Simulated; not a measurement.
# Sc2Si2O7 (C2/m): the host for defect calculations

Before any defect goes in: Sc2Si2O7 (C2/m) at rest, and how it screens a charge.

Method: plane-wave PAW DFT, PBEsol; relaxation of the host's cell and atoms; PAW set soft_1, in the first sound run; inputs show where later runs differ.

## Step 1: Set-up

It takes space group C2/m (No. 12, monoclinic). Conventional cell: a = 6.520 Å, b = 8.515 Å, c = 4.691 Å, α = 90.00°, β = 102.73°, γ = 90.00°. Sc has 6 O at 2.09 to 2.19 Å nearest. Nearest to Si lie 4 O at 1.61 to 1.63 Å. Nearest to O lie 1 Si at 1.63 Å and 2 Sc at 2.09 to 2.19 Å. Nearest to O lie 2 Si at 1.61 Å. Nearest to O lie 1 Si at 1.63 Å and 2 Sc at 2.11 Å. Farther neighbours and most contacts between anions are not listed.

## Step 2: Host cell relaxation

Cell and atoms are relaxed together, until forces and stress fall under their thresholds.

Contents of cell/input.yaml:

```yaml
crystal:
  lattice:
    - [3.2601878, -4.2576715, 0.0]
    - [3.2601878, 4.2576715, 0.0]
    - [-1.0339354, 0.0, 4.5761156]
  atoms:
    - { symbol: Sc, position: [0.30967525, 0.69032475, 0.0] }
    - { symbol: Sc, position: [0.69032475, 0.30967525, 0.0] }
    - { symbol: Si, position: [0.22371875, 0.22371875, 0.40802284] }
    - { symbol: Si, position: [0.77628125, 0.77628125, 0.59197716] }
    - { symbol: O, position: [0.92151939, 0.60672461, 0.78659106] }
    - { symbol: O, position: [0.39327539, 0.07848061, 0.21340894] }
    - { symbol: O, position: [0.07848061, 0.39327539, 0.21340894] }
    - { symbol: O, position: [0.60672461, 0.92151939, 0.78659106] }
    - { symbol: O, position: [0.0, 0.0, 0.5] }
    - { symbol: O, position: [0.60631893, 0.60631893, 0.28014146] }
    - { symbol: O, position: [0.39368107, 0.39368107, 0.71985854] }
basis:
  ecutwfc: 420
  xc_grid: 2
hamiltonian:
  xc: pbesol
  pseudopotentials: { kind: paw, paw: { folder: soft_1 }, xc_functional: pbe }
kpoints:
  mp_grid: { grid: [6, 6, 6] }
scf:
  occupations: { method: fixed }
  max_iter: 100
relax:
  f_tol: 0.005
  max_steps: 60
  cell: {}
output:
  forces: true
  stress: true
checkpoint:
  write: "../cell.run"
  compress: false
  write_wavefunctions: false
  write_every: 100000
```

Started as:

```sh
> dft run input.yaml --threads 4 --pin off --max-ram 17899MiB --backend cpu --events-out ev --progress --plain --runs-dir out
```

Numbers of over 12 decimals in the logs are rounded to 6 here.

Output:

```text
[... repeated set-up lines and file paths are left out, and long positions are rounded to six places ...]
Engine: dft, aarch64-unknown-linux-gnu
Pseudopotentials: kind: paw
Pseudopotential: Sc, paw, valence charge 11, recommended cutoff 420 eV (normal), soft_1/Sc.paw
Pseudopotential: Si, paw, valence charge 4, recommended cutoff 420 eV (normal), soft_1/Si.paw
Pseudopotential: O, paw, valence charge 6, recommended cutoff 420 eV (normal), soft_1/O.paw
Functional definition: PBEsol
  exchange = pbesol_x
  correlation = pbesol_c
Crystal: 11 atoms, lattice volume = 127.040 Å³
Basis set: ecut = 420 eV, 2445 PW (Γ), exchange–correlation on 72×72×64 points (8 copies of the dense FFT grid, shifted against one another)
Bands: 47, of which v1, the nominal top of the filled ones, is band 36 counted from 1 (35 counted from 0)
Symmetry: 4 space group operations
Space group: C2/m (ITA 12), of the structure as read, at distance tolerance 5.0e-5 Å
k-points: 68 of 216
Non-local potential: Sc, projectors of the file, l = 0: 3, l = 1: 2, l = 2: 3, l = 3: 1
Non-local potential: Si, projectors of the file, l = 0: 2, l = 1: 2, l = 2: 1
Non-local potential: O, projectors of the file, l = 0: 2, l = 1: 2, l = 2: 1
PAW form: soft (Blöchl's): semilocal exchange-correlation on the pseudo side does not see the compensation charge
PAW frozen core: Sc, regenerated for the run's functional, and the local potential with it (the file was generated under x = pbe(κ = 0.804, μ = 0.219515), c = pbe(β = 0.066725))
PAW frozen core: Si, regenerated for the run's functional, and the local potential with it (the file was generated under x = pbe(κ = 0.804, μ = 0.219515), c = pbe(β = 0.066725))
PAW frozen core: O, regenerated for the run's functional, and the local potential with it (the file was generated under x = pbe(κ = 0.804, μ = 0.219515), c = pbe(β = 0.066725))
PAW one-centre angular grid: Sc, 590 points (default); XC on 64 Gauss nodes
PAW one-centre angular grid: Si, 110 points (default); XC on 64 Gauss nodes
PAW one-centre angular grid: O, 110 points (default); XC on 64 Gauss nodes
Initial density: superposition of atomic densities (chi_scale 0.1, normalization cell, long waves kept (reshape's long-wave potential 0.04 eV rms))
Initial wavefunctions: pseudopotential atomic-orbital guess
Functional: x = pbesol(κ = 0.804, μ = 0.123457), c = pbesol(β = 0.046)
SCF iter   1: F=—  HF=-9412.717264 eV  |F-HF|=—  |Δ(HF+E_count)|=         —  Δρ=8.20e-2  dr2=1.16e1  ethr=3.10e-3  ⟨swp⟩=4.2  Hψ=11302  notcnv=0  defer=406
preconditioner: auto → Resta (q_TF=auto, 2.482 Å⁻¹)  ε∞=5.7  [insulator: Δε(μ)=3.201 eV  Ē_g=11.316 eV  n_scr=32 (ndim 8)  ℏωp=24.7 eV  f_vac=0.000  ε∞_Penn≈5.7]
SCF iter   2: F=—  HF=-9410.000849 eV  |F-HF|=—  |Δ(HF+E_count)|=    2.72e0  Δρ=3.87e-2  dr2=2.59e0  ethr=3.10e-3  ⟨swp⟩=3.0  Hψ=6474  notcnv=0  defer=476
SCF iter   3: F=—  HF=-9409.476114 eV  |F-HF|=—  |Δ(HF+E_count)|=   5.25e-1  Δρ=1.41e-2  dr2=3.35e-1  ethr=3.10e-3  ⟨swp⟩=3.0  Hψ=4831  notcnv=0  defer=191
automatic band count: iteration 3 solves 42 bands in place of 47: the levels show a gap, and the empty bands left out lie too high to hold charge; the band table lists the bands solved (type scf.n_extra_bands for more)
SCF iter   4: F=—  HF=-9409.432153 eV  |F-HF|=—  |Δ(HF+E_count)|=   4.40e-2  Δρ=6.18e-3  dr2=4.76e-2  ethr=4.66e-4  ⟨swp⟩=2.0  Hψ=5065  notcnv=0  defer=109
SCF iter   5: F=—  HF=-9409.434214 eV  |F-HF|=—  |Δ(HF+E_count)|=   2.06e-3  Δρ=2.12e-3  dr2=8.13e-3  ethr=6.62e-5  ⟨swp⟩=2.0  Hψ=4259  notcnv=0  defer=202
automatic band count: iteration 5 solves 41 bands in place of 42: the levels show a gap, and the empty bands left out lie too high to hold charge; the band table lists the bands solved (type scf.n_extra_bands for more)
SCF iter   6: F=—  HF=-9409.436461 eV  |F-HF|=—  |Δ(HF+E_count)|=   2.25e-3  Δρ=1.51e-3  dr2=2.33e-3  ethr=1.13e-5  ⟨swp⟩=2.0  Hψ=4793  notcnv=0  defer=204
SCF iter   7: F=—  HF=-9409.436684 eV  |F-HF|=—  |Δ(HF+E_count)|=   2.24e-4  Δρ=2.51e-4  dr2=5.84e-5  ethr=3.24e-6  ⟨swp⟩=2.0  Hψ=4791  notcnv=0  defer=204
SCF iter   8: F=—  HF=-9409.436548 eV  |F-HF|=—  |Δ(HF+E_count)|=   1.36e-4  Δρ=1.12e-4  dr2=1.28e-5  ethr=8.10e-8  ⟨swp⟩=2.0  Hψ=4679  notcnv=0  defer=38
SCF iter   9: F=—  HF=-9409.436548 eV  |F-HF|=—  |Δ(HF+E_count)|=   1.97e-7  Δρ=4.28e-5  dr2=1.68e-6  ethr=1.77e-8  ⟨swp⟩=2.0  Hψ=4571  notcnv=0  defer=38
SCF iter  10: F=—  HF=-9409.436549 eV  |F-HF|=—  |Δ(HF+E_count)|=   5.43e-7  Δρ=1.02e-5  dr2=1.19e-7  ethr=2.34e-9  ⟨swp⟩=2.0  Hψ=4220  notcnv=0  defer=39
SCF iter  11: F=-9409.436549 eV  HF=-9409.436549 eV  |F-HF|=4.02e-9  |Δ(HF+E_count)|=   1.12e-7  Δρ=1.68e-6  dr2=4.52e-9  ethr=1.39e-10  ⟨swp⟩=4.1  Hψ=9736  notcnv=0
SCF 1 converged in 11 iterations: F = -9409.436549 eV  dr2 = 4.52e-9
  greatest PAW one-centre occupation: 0.998 electrons in one spin orbital (limit 2), on the Sc atom at site 1 (counted from 0), in its partial waves of l = 0
relax step   1: F+E_penalty+E_count = -9409.43654902 eV  Δ(F+E_penalty+E_count) = +0.000e0 eV  max|allowed force component| = 4.525e-1 eV/Å  Δτ_max = 0.0000 Å  P = -0.344 GPa  Ω = 127.040 Å³  (11 SCF iters, dr2 threshold 1.00e-7 eV, accepted)
[... the SCF cycles and remarks between the steps are left out from here to the last step ...]
relax step   2: F+E_penalty+E_count = -9409.45998307 eV  Δ(F+E_penalty+E_count) = -2.343e-2 eV  max|allowed force component| = 1.902e-1 eV/Å  Δτ_max = 0.0114 Å  P = +0.604 GPa  Ω = 125.941 Å³  energy of the carried Pulay correction = +2.794e-3 eV  (6 SCF iters, dr2 threshold 1.10e-6 eV, accepted)
relax step   3: F+E_penalty+E_count = -9409.46412383 eV  Δ(F+E_penalty+E_count) = -4.141e-3 eV  max|allowed force component| = 6.161e-2 eV/Å  Δτ_max = 0.0091 Å  P = +0.113 GPa  Ω = 126.006 Å³  energy of the carried Pulay correction = +2.628e-3 eV  (5 SCF iters, dr2 threshold 1.10e-6 eV, accepted)
relax step   4: F+E_penalty+E_count = -9409.46434689 eV  Δ(F+E_penalty+E_count) = -2.231e-4 eV  max|allowed force component| = 3.051e-2 eV/Å  Δτ_max = 0.0021 Å  P = -0.032 GPa  Ω = 126.073 Å³  energy of the carried Pulay correction = +2.457e-3 eV  (5 SCF iters, dr2 threshold 2.37e-7 eV, accepted)
relax step   5: F+E_penalty+E_count = -9409.46449609 eV  Δ(F+E_penalty+E_count) = -1.492e-4 eV  max|allowed force component| = 5.206e-3 eV/Å  Δτ_max = 0.0016 Å  P = +0.008 GPa  Ω = 126.065 Å³  energy of the carried Pulay correction = +2.478e-3 eV  (5 SCF iters, dr2 threshold 5.82e-8 eV, accepted)
relax step   6: F+E_penalty+E_count = -9409.46452854 eV  Δ(F+E_penalty+E_count) = -3.244e-5 eV  max|allowed force component| = 3.470e-3 eV/Å  Δτ_max = 0.0011 Å  P = -0.001 GPa  Ω = 126.056 Å³  energy of the carried Pulay correction = +2.502e-3 eV  (6 SCF iters, dr2 threshold 1.69e-9 eV, accepted)
relax step   7: F+E_penalty+E_count = -9409.46224255 eV  Δ(F+E_penalty+E_count) = +2.286e-3 eV  max|allowed force component| = 3.459e-3 eV/Å  Δτ_max = 0.0000 Å  P = -0.037 GPa  Ω = 126.056 Å³  stress off target by 6.00e-2 GPa  SCF on the basis re-selected at this cell (its energy is not comparable with the rows above)  (5 SCF iters)
relax step   8: F+E_penalty+E_count = -9409.46230800 eV  Δ(F+E_penalty+E_count) = -6.546e-5 eV  max|allowed force component| = 1.176e-3 eV/Å  Δτ_max = 0.0003 Å  P = -0.003 GPa  Ω = 126.032 Å³  energy of the carried Pulay correction = +5.776e-5 eV  (5 SCF iters, dr2 threshold 9.00e-9 eV, accepted)
iter 1 solved again at ethr=3.06e-7 eV; its pass at ethr=3.10e-3 eV (dr2=2.20e-4 eV) is discarded
SCF iter   1: F=—  HF=-9409.462388 eV  |F-HF|=—  |Δ(HF+E_count)|=         —  Δρ=3.06e-6  dr2=4.12e-9  ethr=3.06e-7  ⟨swp⟩=3.0  Hψ=19191  notcnv=0  defer=611
eigensolver tolerance schedule: the retry pair's looser diagonalisation over-reported the residual by 53465.92 of it (diagonalisation noise at an unbounded share of the residual, at the tolerance the schedule requests for it); [...]
SCF iter   2: F=—  HF=-9409.462258 eV  |F-HF|=—  |Δ(HF+E_count)|=   1.30e-4  Δρ=1.85e-6  dr2=2.21e-9  ethr=5.73e-12  ⟨swp⟩=4.0  Hψ=8518  notcnv=0  defer=547
SCF iter   3: F=—  HF=-9409.462258 eV  |F-HF|=—  |Δ(HF+E_count)|=  6.55e-11  Δρ=1.11e-6  dr2=6.65e-10  ethr=3.07e-12  ⟨swp⟩=2.0  Hψ=4696  notcnv=0  defer=547
SCF iter   4: F=-9409.462258 eV  HF=-9409.462258 eV  |F-HF|=0.00e0  |Δ(HF+E_count)|=  3.62e-10  Δρ=3.17e-7  dr2=1.07e-10  ethr=1.00e-12  ⟨swp⟩=3.0  Hψ=12483  notcnv=0
SCF 9 converged in 4 iterations: F = -9409.462258 eV  dr2 = 1.07e-10
relax step   9: F+E_penalty+E_count = -9409.46225805 eV  Δ(F+E_penalty+E_count) = +4.995e-5 eV  max|allowed force component| = 1.172e-3 eV/Å  Δτ_max = 0.0000 Å  P = -0.003 GPa  Ω = 126.032 Å³  stress off target by 8.56e-3 GPa  SCF on the basis re-selected at this cell (its energy is not comparable with the rows above)  (4 SCF iters)
basis re-selected at this cell: Δ(F+E_penalty+E_count) = +4.995e-5 eV, ΔP = -0.000 GPa vs the last step (what re-selecting the basis moved, of the pressure what is left beyond the Pulay correction that the steps carried, after the strain that the cell walked [...]
SCF converged after 4 iterations
Free energy (F): -9409.462258 eV
Harris-Foulkes:  -9409.462258 eV  (|F-HF|=0.00e0)
Internal energy: -9409.462258 eV  (E = F + TS)
E sigma→0 (E₀):  -9409.462258 eV
Fermi energy:    6.052677 eV
--- Per-component energies (eV) ---
  E_band       = -415.315980
  E_kinetic    = 1697.333285
  E_local      = -4494.056534  (includes V_loc(G=0)·N_el)
  E_nonlocal   = 692.489742
  E_hartree    = 1644.595633
  E_xc         = -783.907452
  E_vxc        = -950.129335  (∫ρ·V_xc dr)
  E_paw        = -4028.634133  (= ΣΔE_a)
  E_vpaw       = -650.149740  (= ΣTr[D̂ρ^β])
  E_aug_tail   = 0.005684  (compensation charges beyond the density's cutoff)
  E_ewald      = -4137.856671
  E_core_change = 0.568187  (= ΣΔE_core)
  E_smearing   = -0.000000  (= −TS)
  E_closure    = -0.000000  (closes the sum)
  Σ components = -9409.462258   (vs F -9409.462258, Δ=0.00e0)
--- Forces (eV/Å), atoms counted from 1 ---
  atom   1  Sc     0.00000000     0.00117201     0.00000000
  atom   2  Sc     0.00000000    -0.00117201     0.00000000
  atom   3  Si    -0.00089748     0.00000000    -0.00025963
  atom   4  Si     0.00089748     0.00000000     0.00025963
  atom   5  O      0.00002419     0.00001341    -0.00001928
  atom   6  O     -0.00002419     0.00001341     0.00001928
  atom   7  O     -0.00002419    -0.00001341     0.00001928
  atom   8  O      0.00002419    -0.00001341    -0.00001928
  atom   9  O      0.00000000     0.00000000     0.00000000
  atom  10  O     -0.00009372     0.00000000     0.00060135
  atom  11  O      0.00009372     0.00000000    -0.00060135
  max |Σ_I F_I| component: 1.36e-20 eV/Å
--- Stress (GPa, compression-positive) ---
       -0.005452       0.000000      -0.000767
        0.000000      -0.008556       0.000000
       -0.000780       0.000000       0.003532
  P = ⅓ Tr σ = -0.0035 GPa (-0.035 kbar)
--- Relaxed structure (7 steps of the walk, 7 accepted, 2 SCFs on fresh bases) ---
  F+E_penalty+E_count = -9409.46225805 eV   max|allowed force component| = 1.172e-3 eV/Å   (the final SCF, on the basis selected at the relaxed cell)
  cell:  # Å, volume = 126.0324 Å³
    - [3.240028, -4.245038, -0.000605231]
    - [3.240028, 4.245038, -0.000605231]
    - [-1.028391, 0.0, 4.581842]
  atoms:
    - { symbol: Sc, position: [0.309544, 0.690456, 0] }
    - { symbol: Sc, position: [0.690456, 0.309544, 0] }
    - { symbol: Si, position: [0.226150, 0.226150, 0.407282] }
    - { symbol: Si, position: [0.773850, 0.773850, 0.592718] }
    - { symbol: O, position: [0.922381, 0.604717, 0.788126] }
    - { symbol: O, position: [0.395283, 0.077619, 0.211874] }
    - { symbol: O, position: [0.077619, 0.395283, 0.211874] }
    - { symbol: O, position: [0.604717, 0.922381, 0.788126] }
    - { symbol: O, position: [0.0, 0.0, 0.500000] }
    - { symbol: O, position: [0.603064, 0.603064, 0.278561] }
    - { symbol: O, position: [0.396936, 0.396936, 0.721439] }
```

Run time: 32 s. Hardware: 4 threads of Arm Neoverse V2, shared host; peak memory 0.67 GiB; 2.1 min of CPU time.

Relaxation path:

```
step  energy less that of the first step (eV)  largest force component (eV/Å)  pressure (GPa)  volume (Å³)
   1                                   0.0000                          0.4525           -0.34       127.04
   2                                  -0.0234                          0.1902            0.60       125.94
   3                                  -0.0276                          0.0616            0.11       126.01
   4                                  -0.0278                          0.0305           -0.03       126.07
   5                                  -0.0279                          0.0052            0.01       126.07
   6                                  -0.0280                          0.0035            0.00       126.06
   7                                  -0.0257                          0.0035           -0.04       126.06
   8                                  -0.0258                          0.0012            0.00       126.03
  9*                                  -0.0257                          0.0012            0.00       126.03
```

Relaxation steps marked * repeat the geometry before them on a plane-wave basis chosen anew for their cell, so energy and pressure can jump there. The log counts 2 steps on a newly chosen plane-wave basis, not all of them marked here; energy and pressure can jump at such steps.

Forces are held to the 4 operations that the run works with; a distortion that breaks them can't arise in this run.

```
     cell as run  before   after  change
           a (Å)   5.363   5.340  -0.4 %
           b (Å)   5.363   5.340  -0.4 %
           c (Å)   4.691   4.696  +0.1 %
           α (°)   97.70   97.64  -0.1 %
           β (°)   97.70   97.64  -0.1 %
           γ (°)  105.12  105.29  +0.2 %
volume (Å³/atom)   11.55   11.46  -0.8 %
```

The atoms that moved most (Å, as changes of fractional coordinates times the final cell):

```
atom      dx      dy      dz  length
 O11   0.019   0.000   0.007   0.021
 O10  -0.019   0.000  -0.007   0.021
 Si3   0.017   0.000  -0.003   0.017
 Si4  -0.017   0.000   0.003   0.017
  O8  -0.005   0.012   0.007   0.015
  O5  -0.005  -0.012   0.007   0.015
  O6   0.005  -0.012  -0.007   0.015
  O7   0.005   0.012  -0.007   0.015
```

Numbers from this step:

```yaml
pressure: -0.003492 GPa
```

The relaxation ends with a largest force component of 0.0012 eV/Å and a pressure of 0.00 GPa.

[end of part 1 of 3]

[Logs are printed without paths, hosts, clocks, repeated set-up lines and the standing remarks that a program may print on its own settings, such as how far it seeks lower states.]

[Hosts, paths, dates, database ids (printed as entryN), source tags and the programs' standing remarks are cut or masked in the printed files.]

[Runs of the host that timed out are not shown.]

[For some hosts the program warned that the k-mesh of the response run may be too coarse for force constants and the static dielectric constant; such warnings are not always shown.]
